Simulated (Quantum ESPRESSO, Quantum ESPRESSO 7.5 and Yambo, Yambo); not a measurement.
**FeS2 (Marcasite): G0W0 with Yambo, start to end**

Wanted: ground state, empty states, screening and self-energy for FeS2 (Marcasite).

Calculated with Quantum ESPRESSO 7.5 and Yambo 5.3.0; PBE and many-body steps on it, plane waves.

The database entry behind the starting cell differs from later determinations by our own check (an axis about 0.6 % short against later determinations), so it need not match the best structure at ambient conditions.

## 1. The starting structure

The structure is orthorhombic, space group Pnnm (No. 58). Conventional cell: a = 4.440 Å, b = 5.390 Å, c = 3.370 Å, α = 90.00°, β = 90.00°, γ = 90.00°. Fe has 6 S at 2.21 to 2.24 Å nearest. Nearest to S lie 3 Fe at 2.21 to 2.24 Å and 1 S at 2.25 Å. Farther neighbours and most contacts between anions are not listed.

The cell and positions come from the Crystallography Open Database and are kept as given unless a step says otherwise.

## 2. Ground state

This step: Quantum ESPRESSO 7.5; DFT, PBE, plane waves, norm-conserving pseudopotentials.

The ground-state density comes first.

pw.in

```
&control
  calculation = 'scf'
  prefix = 'x'
  outdir = 'o'
  pseudo_dir = 'pseudo'
/
&system
  ibrav = 0
  nat = 6
  ntyp = 2
  ecutwfc = 82.0
  nbnd = 35
  force_symmorphic = .true.
/
&electrons
  conv_thr = 1e-10
  electron_maxstep = 80
  mixing_beta = 0.5
/
ATOMIC_SPECIES
  Fe 55.845 Fe.upf
  S 32.06 S.upf
CELL_PARAMETERS angstrom
  4.4400000000 0.0000000000 0.0000000000
  0.0000000000 5.3900000000 0.0000000000
  0.0000000000 0.0000000000 3.3700000000
ATOMIC_POSITIONS crystal
  Fe 0.0000000000 0.0000000000 0.0000000000
  Fe 0.5000000000 0.5000000000 0.5000000000
  S 0.2030000000 0.3750000000 0.0000000000
  S 0.2970000000 0.8750000000 0.5000000000
  S 0.7970000000 0.6250000000 0.0000000000
  S 0.7030000000 0.1250000000 0.5000000000
K_POINTS automatic
  6 4 6 0 0 0
```

The run is started by

```sh
$ OMP_NUM_THREADS=1 mpirun -n 4 pw.x -nk 4 -in pw.in > pw.out
```

Log:

```text
Program PWSCF v.7.5 starts

     This program is part of the open-source Quantum ESPRESSO suite
     for quantum simulation of materials; please cite
         "P. Giannozzi et al., J. Phys.:Condens. Matter 21 395502 (2009);
         "P. Giannozzi et al., J. Phys.:Condens. Matter 29 465901 (2017);
         "P. Giannozzi et al., J. Chem. Phys. 152 154105 (2020);
     in publications or presentations arising from this work. More details at
     Message from routine setup:
     using ibrav=0 with symmetry is DISCOURAGED, use correct ibrav instead

     G-vector sticks info

     bravais-lattice index     =            0
     lattice parameter (alat)  =       8.3904  a.u.
     unit-cell volume          =     544.2497 (a.u.)^3
     number of atoms/cell      =            6
     number of atomic types    =            2
     number of electrons       =        56.00
     number of Kohn-Sham states=           35
     kinetic-energy cutoff     =      82.0000  Ry
     charge density cutoff     =     328.0000  Ry
     scf convergence threshold =      1.0E-10
     mixing beta               =       0.5000
     number of iterations used =            8  plain     mixing
     Exchange-correlation= PBE
                           (   1   4   3   4   0   0   0)

     celldm(1)=   8.390384  celldm(2)=   0.000000  celldm(3)=   0.000000
     celldm(4)=   0.000000  celldm(5)=   0.000000  celldm(6)=   0.000000

     crystal axes: (cart. coord. in units of alat)
               a(1) = (   1.000000   0.000000   0.000000 )
               a(2) = (   0.000000   1.213964   0.000000 )
               a(3) = (   0.000000   0.000000   0.759009 )

     reciprocal axes: (cart. coord. in units 2 pi/alat)
               b(1) = (  1.000000  0.000000  0.000000 )
               b(2) = (  0.000000  0.823748  0.000000 )
               b(3) = (  0.000000  0.000000  1.317507 )
     Pseudo is Norm-conserving + core correction, Zval = 16.0
     Generated using ONCVPSP code by D. R. Hamann
     Using radial grid of 1426 points,  6 beta functions with:
     Pseudo is Norm-conserving + core correction, Zval =  6.0
     Generated using ONCVPSP code by D. R. Hamann
     Using radial grid of 1146 points,  6 beta functions with:
     Fe               16.00    55.84500     Fe( 1.00)
     S                 6.00    32.06000     S ( 1.00)

      4 Sym. Ops., with inversion, found

   Cartesian axes

     site n.     atom                  positions (alat units)
         1        Fe     tau(   1) = (   0.0000000   0.0000000   0.0000000  )
         2        Fe     tau(   2) = (   0.5000000   0.6069820   0.3795045  )
         3        S      tau(   3) = (   0.2030000   0.4552365   0.0000000  )
         4        S      tau(   4) = (   0.2970000   1.0622185   0.3795045  )
         5        S      tau(   5) = (   0.7970000   0.7587275   0.0000000  )
         6        S      tau(   6) = (   0.7030000   0.1517455   0.3795045  )

     number of k points=    56
                       cart. coord. in units 2pi/alat
        k(    1) = (   0.0000000   0.0000000   0.0000000), wk =   0.0138889
        k(    2) = (   0.0000000   0.0000000   0.2195846), wk =   0.0277778
        k(    3) = (   0.0000000   0.0000000   0.4391691), wk =   0.0277778
        k(    4) = (   0.0000000   0.0000000  -0.6587537), wk =   0.0138889
        k(    5) = (   0.0000000   0.2059369   0.0000000), wk =   0.0277778
        k(    6) = (   0.0000000   0.2059369   0.2195846), wk =   0.0555556
        k(    7) = (   0.0000000   0.2059369   0.4391691), wk =   0.0555556
        k(    8) = (   0.0000000   0.2059369  -0.6587537), wk =   0.0277778
        k(    9) = (   0.0000000  -0.4118738   0.0000000), wk =   0.0138889
        k(   10) = (   0.0000000  -0.4118738   0.2195846), wk =   0.0277778
     [... 44 further rows ...]
        k(   55) = (  -0.3333333   0.2059369  -0.4391691), wk =   0.0555556
        k(   56) = (  -0.3333333   0.2059369   0.6587537), wk =   0.0277778

     Dense  grid:    54623 G-vectors     FFT dimensions: (  50,  60,  40)

     Initial potential from superposition of free atoms

     starting charge      55.9991, renormalised to      56.0000
     Starting wfcs are   36 randomized atomic wfcs

     per-process dynamical memory:    94.9 Mb

     Self-consistent Calculation

     iteration #  1     ecut=    82.00 Ry     beta= 0.50

     total energy              =    -589.13709285 Ry
     estimated scf accuracy    <       1.31979214 Ry

     iteration #  2     ecut=    82.00 Ry     beta= 0.50

     total energy              =    -588.75153348 Ry
     estimated scf accuracy    <      11.66530749 Ry

     iteration #  3     ecut=    82.00 Ry     beta= 0.50

     total energy              =    -589.84835774 Ry
     estimated scf accuracy    <       0.04241535 Ry

     iteration #  4     ecut=    82.00 Ry     beta= 0.50

     total energy              =    -589.85637076 Ry
     estimated scf accuracy    <       0.07368421 Ry

     iteration #  5     ecut=    82.00 Ry     beta= 0.50

     total energy              =    -589.85556451 Ry
     estimated scf accuracy    <       0.10319129 Ry

     iteration #  6     ecut=    82.00 Ry     beta= 0.50

     total energy              =    -589.86132441 Ry
     estimated scf accuracy    <       0.00197490 Ry

     iteration #  7     ecut=    82.00 Ry     beta= 0.50

     total energy              =    -589.86166232 Ry
     estimated scf accuracy    <       0.00011516 Ry

     iteration #  8     ecut=    82.00 Ry     beta= 0.50

     total energy              =    -589.86168584 Ry
     estimated scf accuracy    <       0.00000591 Ry

     iteration #  9     ecut=    82.00 Ry     beta= 0.50

     total energy              =    -589.86168743 Ry
     estimated scf accuracy    <       0.00000075 Ry

     iteration # 10     ecut=    82.00 Ry     beta= 0.50

     total energy              =    -589.86168756 Ry
     estimated scf accuracy    <       0.00000003 Ry

     iteration # 11     ecut=    82.00 Ry     beta= 0.50

     total energy              =    -589.86168757 Ry
     estimated scf accuracy    <          3.2E-09 Ry

     iteration # 12     ecut=    82.00 Ry     beta= 0.50

     total energy              =    -589.86168757 Ry
     estimated scf accuracy    <          6.6E-10 Ry

     iteration # 13     ecut=    82.00 Ry     beta= 0.50

     End of self-consistent calculation

          k = 0.0000 0.0000 0.0000 (  6807 PWs)   bands (ev):

   -73.9048 -73.9046 -40.0984 -40.0975 -39.9713 -39.9712 -39.9165 -39.9156
    -4.1002  -1.6923   0.1407   0.8723   5.0422   6.5173   7.1523   7.7332
     8.5072   8.6394   8.9661   9.1154   9.2920  11.2935  11.3015  11.5892
    11.7616  11.9439  11.9811  12.2306  13.8886  14.1525  15.4082  15.8072
    16.0837  16.4883  18.0455

          k = 0.0000 0.0000 0.2196 (  6801 PWs)   bands (ev):

   -73.9047 -73.9045 -40.0981 -40.0973 -39.9710 -39.9708 -39.9194 -39.9186
    -3.8553  -1.6707   0.2575   0.8970   5.3193   6.5318   7.2036   7.3630
     7.7483   8.4453   8.8085   9.1899   9.6725   9.8278  11.2434  11.6722
    11.7281  11.8364  12.4893  12.5613  14.2018  14.2370  14.9393  15.4619
    15.5975  15.9055  19.0730

          k = 0.0000 0.0000 0.4392 (  6804 PWs)   bands (ev):

   -73.9044 -73.9043 -40.0976 -40.0971 -39.9703 -39.9701 -39.9252 -39.9247
    -3.1918  -1.7943   0.5387   0.9150   5.6726   6.4218   6.7699   7.0382
     7.6602   8.0641   8.1075   8.7090   9.1917  10.3112  11.1920  11.2389
    11.6788  11.8421  12.5269  12.6717  14.0429  14.3544  14.4557  14.8270
    14.9047  15.3971  18.1933

          k = 0.0000 0.0000-0.6588 (  6846 PWs)   bands (ev):

     [... further k-points ...]

     highest occupied, lowest unoccupied level (ev):    12.7309   13.5674

!    total energy              =    -589.86168757 Ry
     estimated scf accuracy    <          1.1E-11 Ry

     The total energy is the sum of the following terms:
     one-electron contribution =    -314.97210244 Ry
     hartree contribution      =     187.86336581 Ry
     xc contribution           =     -96.79269694 Ry
     ewald contribution        =    -365.96025400 Ry

     convergence has been achieved in  13 iterations

     XML data file, charge density, pseudopotentials, collected wavefunctions

=------------------------------------------------------------------------------=
   JOB DONE.
=------------------------------------------------------------------------------=
```

Wall time 83 s (4 MPI ranks of Intel Xeon 6975P-C (Granite Rapids), shared host); peak memory 0.6 GiB.

This step gave:

```
total energy               : -8025.4771 eV
gap                        : 0.8366 eV
k of the valence top       : 0.3333, 0, 0.1667
k of the conduction bottom : 0, -0.5, -0.5
least direct gap           : 1.128 eV
```

The gap is indirect, with the least direct gap 0.29 eV higher.

## 3. Bands along the symmetry lines

The cheap functional maps the bands first; the places of the edges decide which points the dearer methods must see.

pw.in

```
&control
  calculation = 'bands'
  prefix = 'x'
  outdir = 'o'
  pseudo_dir = 'pseudo'
/
&system
  ibrav = 0
  nat = 6
  ntyp = 2
  ecutwfc = 82.0
  nbnd = 34
  force_symmorphic = .true.
/
&electrons
  conv_thr = 1e-9
  electron_maxstep = 80
  diago_full_acc = .true.
  diago_thr_init = 5e-6
/
ATOMIC_SPECIES
  Fe 55.845 Fe.upf
  S 32.06 S.upf
CELL_PARAMETERS angstrom
  4.4400000000 0.0000000000 0.0000000000
  0.0000000000 5.3900000000 0.0000000000
  0.0000000000 0.0000000000 3.3700000000
ATOMIC_POSITIONS crystal
  Fe 0.0000000000 0.0000000000 0.0000000000
  Fe 0.5000000000 0.5000000000 0.5000000000
  S 0.2030000000 0.3750000000 0.0000000000
  S 0.2970000000 0.8750000000 0.5000000000
  S 0.7970000000 0.6250000000 0.0000000000
  S 0.7030000000 0.1250000000 0.5000000000
K_POINTS crystal
  100
  0.00000000 0.00000000 0.00000000 1
  0.06250000 0.00000000 0.00000000 1
  0.12500000 0.00000000 0.00000000 1
  0.18750000 0.00000000 0.00000000 1
  0.25000000 0.00000000 0.00000000 1
  0.31250000 0.00000000 0.00000000 1
  0.37500000 0.00000000 0.00000000 1
  0.43750000 0.00000000 0.00000000 1
  0.50000000 0.00000000 0.00000000 1
  0.50000000 0.06250000 0.00000000 1
  0.50000000 0.12500000 0.00000000 1
  0.50000000 0.18750000 0.00000000 1
  0.50000000 0.25000000 0.00000000 1
  0.50000000 0.31250000 0.00000000 1
  0.50000000 0.37500000 0.00000000 1
  0.50000000 0.43750000 0.00000000 1
  0.50000000 0.50000000 0.00000000 1
  0.43750000 0.50000000 0.00000000 1
  0.37500000 0.50000000 0.00000000 1
  0.31250000 0.50000000 0.00000000 1
  0.25000000 0.50000000 0.00000000 1
  0.18750000 0.50000000 0.00000000 1
  0.12500000 0.50000000 0.00000000 1
  0.06250000 0.50000000 0.00000000 1
  0.00000000 0.50000000 0.00000000 1
  0.00000000 0.43750000 0.00000000 1
  0.00000000 0.37500000 0.00000000 1
  0.00000000 0.31250000 0.00000000 1
  0.00000000 0.25000000 0.00000000 1
  0.00000000 0.18750000 0.00000000 1
  0.00000000 0.12500000 0.00000000 1
  0.00000000 0.06250000 0.00000000 1
  0.00000000 0.00000000 0.00000000 1
  0.00000000 0.00000000 0.06250000 1
  0.00000000 0.00000000 0.12500000 1
  0.00000000 0.00000000 0.18750000 1
  0.00000000 0.00000000 0.25000000 1
  0.00000000 0.00000000 0.31250000 1
  0.00000000 0.00000000 0.37500000 1
  0.00000000 0.00000000 0.43750000 1
  0.00000000 0.00000000 0.50000000 1
  0.06250000 0.00000000 0.50000000 1
  0.12500000 0.00000000 0.50000000 1
  0.18750000 0.00000000 0.50000000 1
  0.25000000 0.00000000 0.50000000 1
  0.31250000 0.00000000 0.50000000 1
  0.37500000 0.00000000 0.50000000 1
  0.43750000 0.00000000 0.50000000 1
  0.50000000 0.00000000 0.50000000 1
  0.50000000 0.06250000 0.50000000 1
  0.50000000 0.12500000 0.50000000 1
  0.50000000 0.18750000 0.50000000 1
  0.50000000 0.25000000 0.50000000 1
  0.50000000 0.31250000 0.50000000 1
  0.50000000 0.37500000 0.50000000 1
  0.50000000 0.43750000 0.50000000 1
  0.50000000 0.50000000 0.50000000 1
  0.43750000 0.50000000 0.50000000 1
  0.37500000 0.50000000 0.50000000 1
  0.31250000 0.50000000 0.50000000 1
  0.25000000 0.50000000 0.50000000 1
  0.18750000 0.50000000 0.50000000 1
  0.12500000 0.50000000 0.50000000 1
  0.06250000 0.50000000 0.50000000 1
  0.00000000 0.50000000 0.50000000 1
  0.00000000 0.43750000 0.50000000 1
  0.00000000 0.37500000 0.50000000 1
  0.00000000 0.31250000 0.50000000 1
  0.00000000 0.25000000 0.50000000 1
  0.00000000 0.18750000 0.50000000 1
  0.00000000 0.12500000 0.50000000 1
  0.00000000 0.06250000 0.50000000 1
  0.00000000 0.00000000 0.50000000 1
  0.50000000 0.00000000 0.00000000 1
  0.50000000 0.00000000 0.06250000 1
  0.50000000 0.00000000 0.12500000 1
  0.50000000 0.00000000 0.18750000 1
  0.50000000 0.00000000 0.25000000 1
  0.50000000 0.00000000 0.31250000 1
  0.50000000 0.00000000 0.37500000 1
  0.50000000 0.00000000 0.43750000 1
  0.50000000 0.00000000 0.50000000 1
  0.00000000 0.50000000 0.00000000 1
  0.00000000 0.50000000 0.06250000 1
  0.00000000 0.50000000 0.12500000 1
  0.00000000 0.50000000 0.18750000 1
  0.00000000 0.50000000 0.25000000 1
  0.00000000 0.50000000 0.31250000 1
  0.00000000 0.50000000 0.37500000 1
  0.00000000 0.50000000 0.43750000 1
  0.00000000 0.50000000 0.50000000 1
  0.50000000 0.50000000 0.00000000 1
  0.50000000 0.50000000 0.06250000 1
  0.50000000 0.50000000 0.12500000 1
  0.50000000 0.50000000 0.18750000 1
  0.50000000 0.50000000 0.25000000 1
  0.50000000 0.50000000 0.31250000 1
  0.50000000 0.50000000 0.37500000 1
  0.50000000 0.50000000 0.43750000 1
  0.50000000 0.50000000 0.50000000 1
```

Log:

```text
[banner, memory and clock lines left out]
Program PWSCF v.7.5 starts

     Atomic positions and unit cell read from directory:
     o/x.save/

     Message from routine setup:
     using ibrav=0 with symmetry is DISCOURAGED, use correct ibrav instead

     G-vector sticks info

     bravais-lattice index     =            0
     lattice parameter (alat)  =       8.3904  a.u.
     unit-cell volume          =     544.2497 (a.u.)^3
     number of atoms/cell      =            6
     number of atomic types    =            2
     number of electrons       =        56.00
     number of Kohn-Sham states=           34
     kinetic-energy cutoff     =      82.0000  Ry
     charge density cutoff     =     328.0000  Ry
     Exchange-correlation= PBE
                           (   1   4   3   4   0   0   0)

     celldm(1)=   8.390384  celldm(2)=   0.000000  celldm(3)=   0.000000
     celldm(4)=   0.000000  celldm(5)=   0.000000  celldm(6)=   0.000000

     crystal axes: (cart. coord. in units of alat)
               a(1) = (   1.000000   0.000000   0.000000 )
               a(2) = (   0.000000   1.213964   0.000000 )
               a(3) = (   0.000000   0.000000   0.759009 )

     reciprocal axes: (cart. coord. in units 2 pi/alat)
               b(1) = (  1.000000  0.000000  0.000000 )
               b(2) = (  0.000000  0.823748  0.000000 )
               b(3) = (  0.000000  0.000000  1.317507 )
     Pseudo is Norm-conserving + core correction, Zval = 16.0
     Generated using ONCVPSP code by D. R. Hamann
     Using radial grid of 1426 points,  6 beta functions with:
     Pseudo is Norm-conserving + core correction, Zval =  6.0
     Generated using ONCVPSP code by D. R. Hamann
     Using radial grid of 1146 points,  6 beta functions with:
     Fe               16.00    55.84500     Fe( 1.00)
     S                 6.00    32.06000     S ( 1.00)

      4 Sym. Ops., with inversion, found

   Cartesian axes

     site n.     atom                  positions (alat units)
         1        Fe     tau(   1) = (   0.0000000   0.0000000   0.0000000  )
         2        Fe     tau(   2) = (   0.5000000   0.6069820   0.3795045  )
         3        S      tau(   3) = (   0.2030000   0.4552365   0.0000000  )
         4        S      tau(   4) = (   0.2970000   1.0622185   0.3795045  )
         5        S      tau(   5) = (   0.7970000   0.7587275   0.0000000  )
         6        S      tau(   6) = (   0.7030000   0.1517455   0.3795045  )

     number of k points=   100

     Number of k-points >= 100: set verbosity='high' to print them.

     Dense  grid:    54623 G-vectors     FFT dimensions: (  50,  60,  40)

     The potential is recalculated from file :
     o/x.save/charge-density

     Starting wfcs are   36 randomized atomic wfcs

     Band Structure Calculation

     End of band structure calculation

     Number of k-points >= 100: set verbosity='high' to print the bands.

     XML data file, pseudopotentials, collected wavefunctions
```

Wall time 34 s (4 MPI ranks); peak memory 0.37 GiB.

This step gave:

* gap: 0.7870 eV
* k of the valence top: 0.4375, 0, 0
* k of the conduction bottom: 0, 0.5, 0.5
* least direct gap: 1.118 eV

The gap is 0.787 eV, −0.050 eV from the run before at this level.

Electronic bands along the path, in eV, zero at the top of the highest filled band:

```
    point  band 25  band 26  band 27  band 28  band 29  band 30  band 31  band 32
        Γ    -1.02    -0.84    -0.80    -0.55     1.11     1.37     2.63     3.03
  halfway    -0.90    -0.79    -0.79    -0.37     1.55     1.65     1.96     2.18
        X    -0.73    -0.73    -0.14    -0.14     1.73     1.73     1.81     1.81
  halfway    -0.87    -0.87    -0.48    -0.48     1.70     1.70     1.84     1.84
        S    -1.20    -1.20    -0.97    -0.97     1.33     1.33     1.92     1.92
  halfway    -0.89    -0.89    -0.51    -0.51     1.40     1.40     2.34     2.34
        Y    -0.89    -0.89    -0.36    -0.36     1.08     1.08     2.39     2.39
  halfway    -1.01    -0.78    -0.64    -0.54     1.04     1.21     2.59     2.75
        Γ    -1.02    -0.84    -0.80    -0.55     1.11     1.37     2.63     3.03
  halfway    -1.04    -1.00    -0.19    -0.07     1.53     1.57     1.60     2.42
        Z    -0.96    -0.96    -0.41    -0.41     1.42     1.42     1.63     1.63
  halfway    -0.89    -0.89    -0.37    -0.37     1.25     1.25     1.74     1.74
        U    -0.83    -0.83    -0.35    -0.35     1.46     1.46     1.82     1.82
  halfway    -0.95    -0.95    -0.35    -0.35     1.51     1.51     1.73     1.73
        R    -0.67    -0.67    -0.37    -0.37     1.53     1.53     2.04     2.04
  halfway    -1.14    -1.14    -0.38    -0.38     1.15     1.15     2.21     2.21
        T    -1.50    -1.50    -0.38    -0.38     0.79     0.79     2.17     2.17
  halfway    -1.05    -1.05    -0.40    -0.40     1.04     1.04     2.01     2.01
        Z    -0.96    -0.96    -0.41    -0.41     1.42     1.42     1.63     1.63
jump to X    -0.73    -0.73    -0.14    -0.14     1.73     1.73     1.81     1.81
  halfway    -0.94    -0.94    -0.27    -0.27     1.01     1.01     2.14     2.14
        U    -0.83    -0.83    -0.35    -0.35     1.46     1.46     1.82     1.82
jump to Y    -0.89    -0.89    -0.36    -0.36     1.08     1.08     2.39     2.39
  halfway    -0.99    -0.99    -0.05    -0.05     1.30     1.30     1.89     1.89
        T    -1.50    -1.50    -0.38    -0.38     0.79     0.79     2.17     2.17
jump to S    -1.20    -1.20    -0.97    -0.97     1.33     1.33     1.92     1.92
```

[end of part 1 of 3]

[Paths, hosts, dates, memory and timing lines, banners, echoed tables and standing remarks are left out of the program output.]

[Logs are printed without paths, hosts, clocks, repeated set-up lines and the standing remarks that a program may print on its own settings, such as how far it seeks lower states.]

[Runs of the session that timed out or met a known fault of the program may be left out.]

[Hosts, paths, dates, database ids (printed as entryN), source tags and the programs' standing remarks are cut or masked in the printed files.]
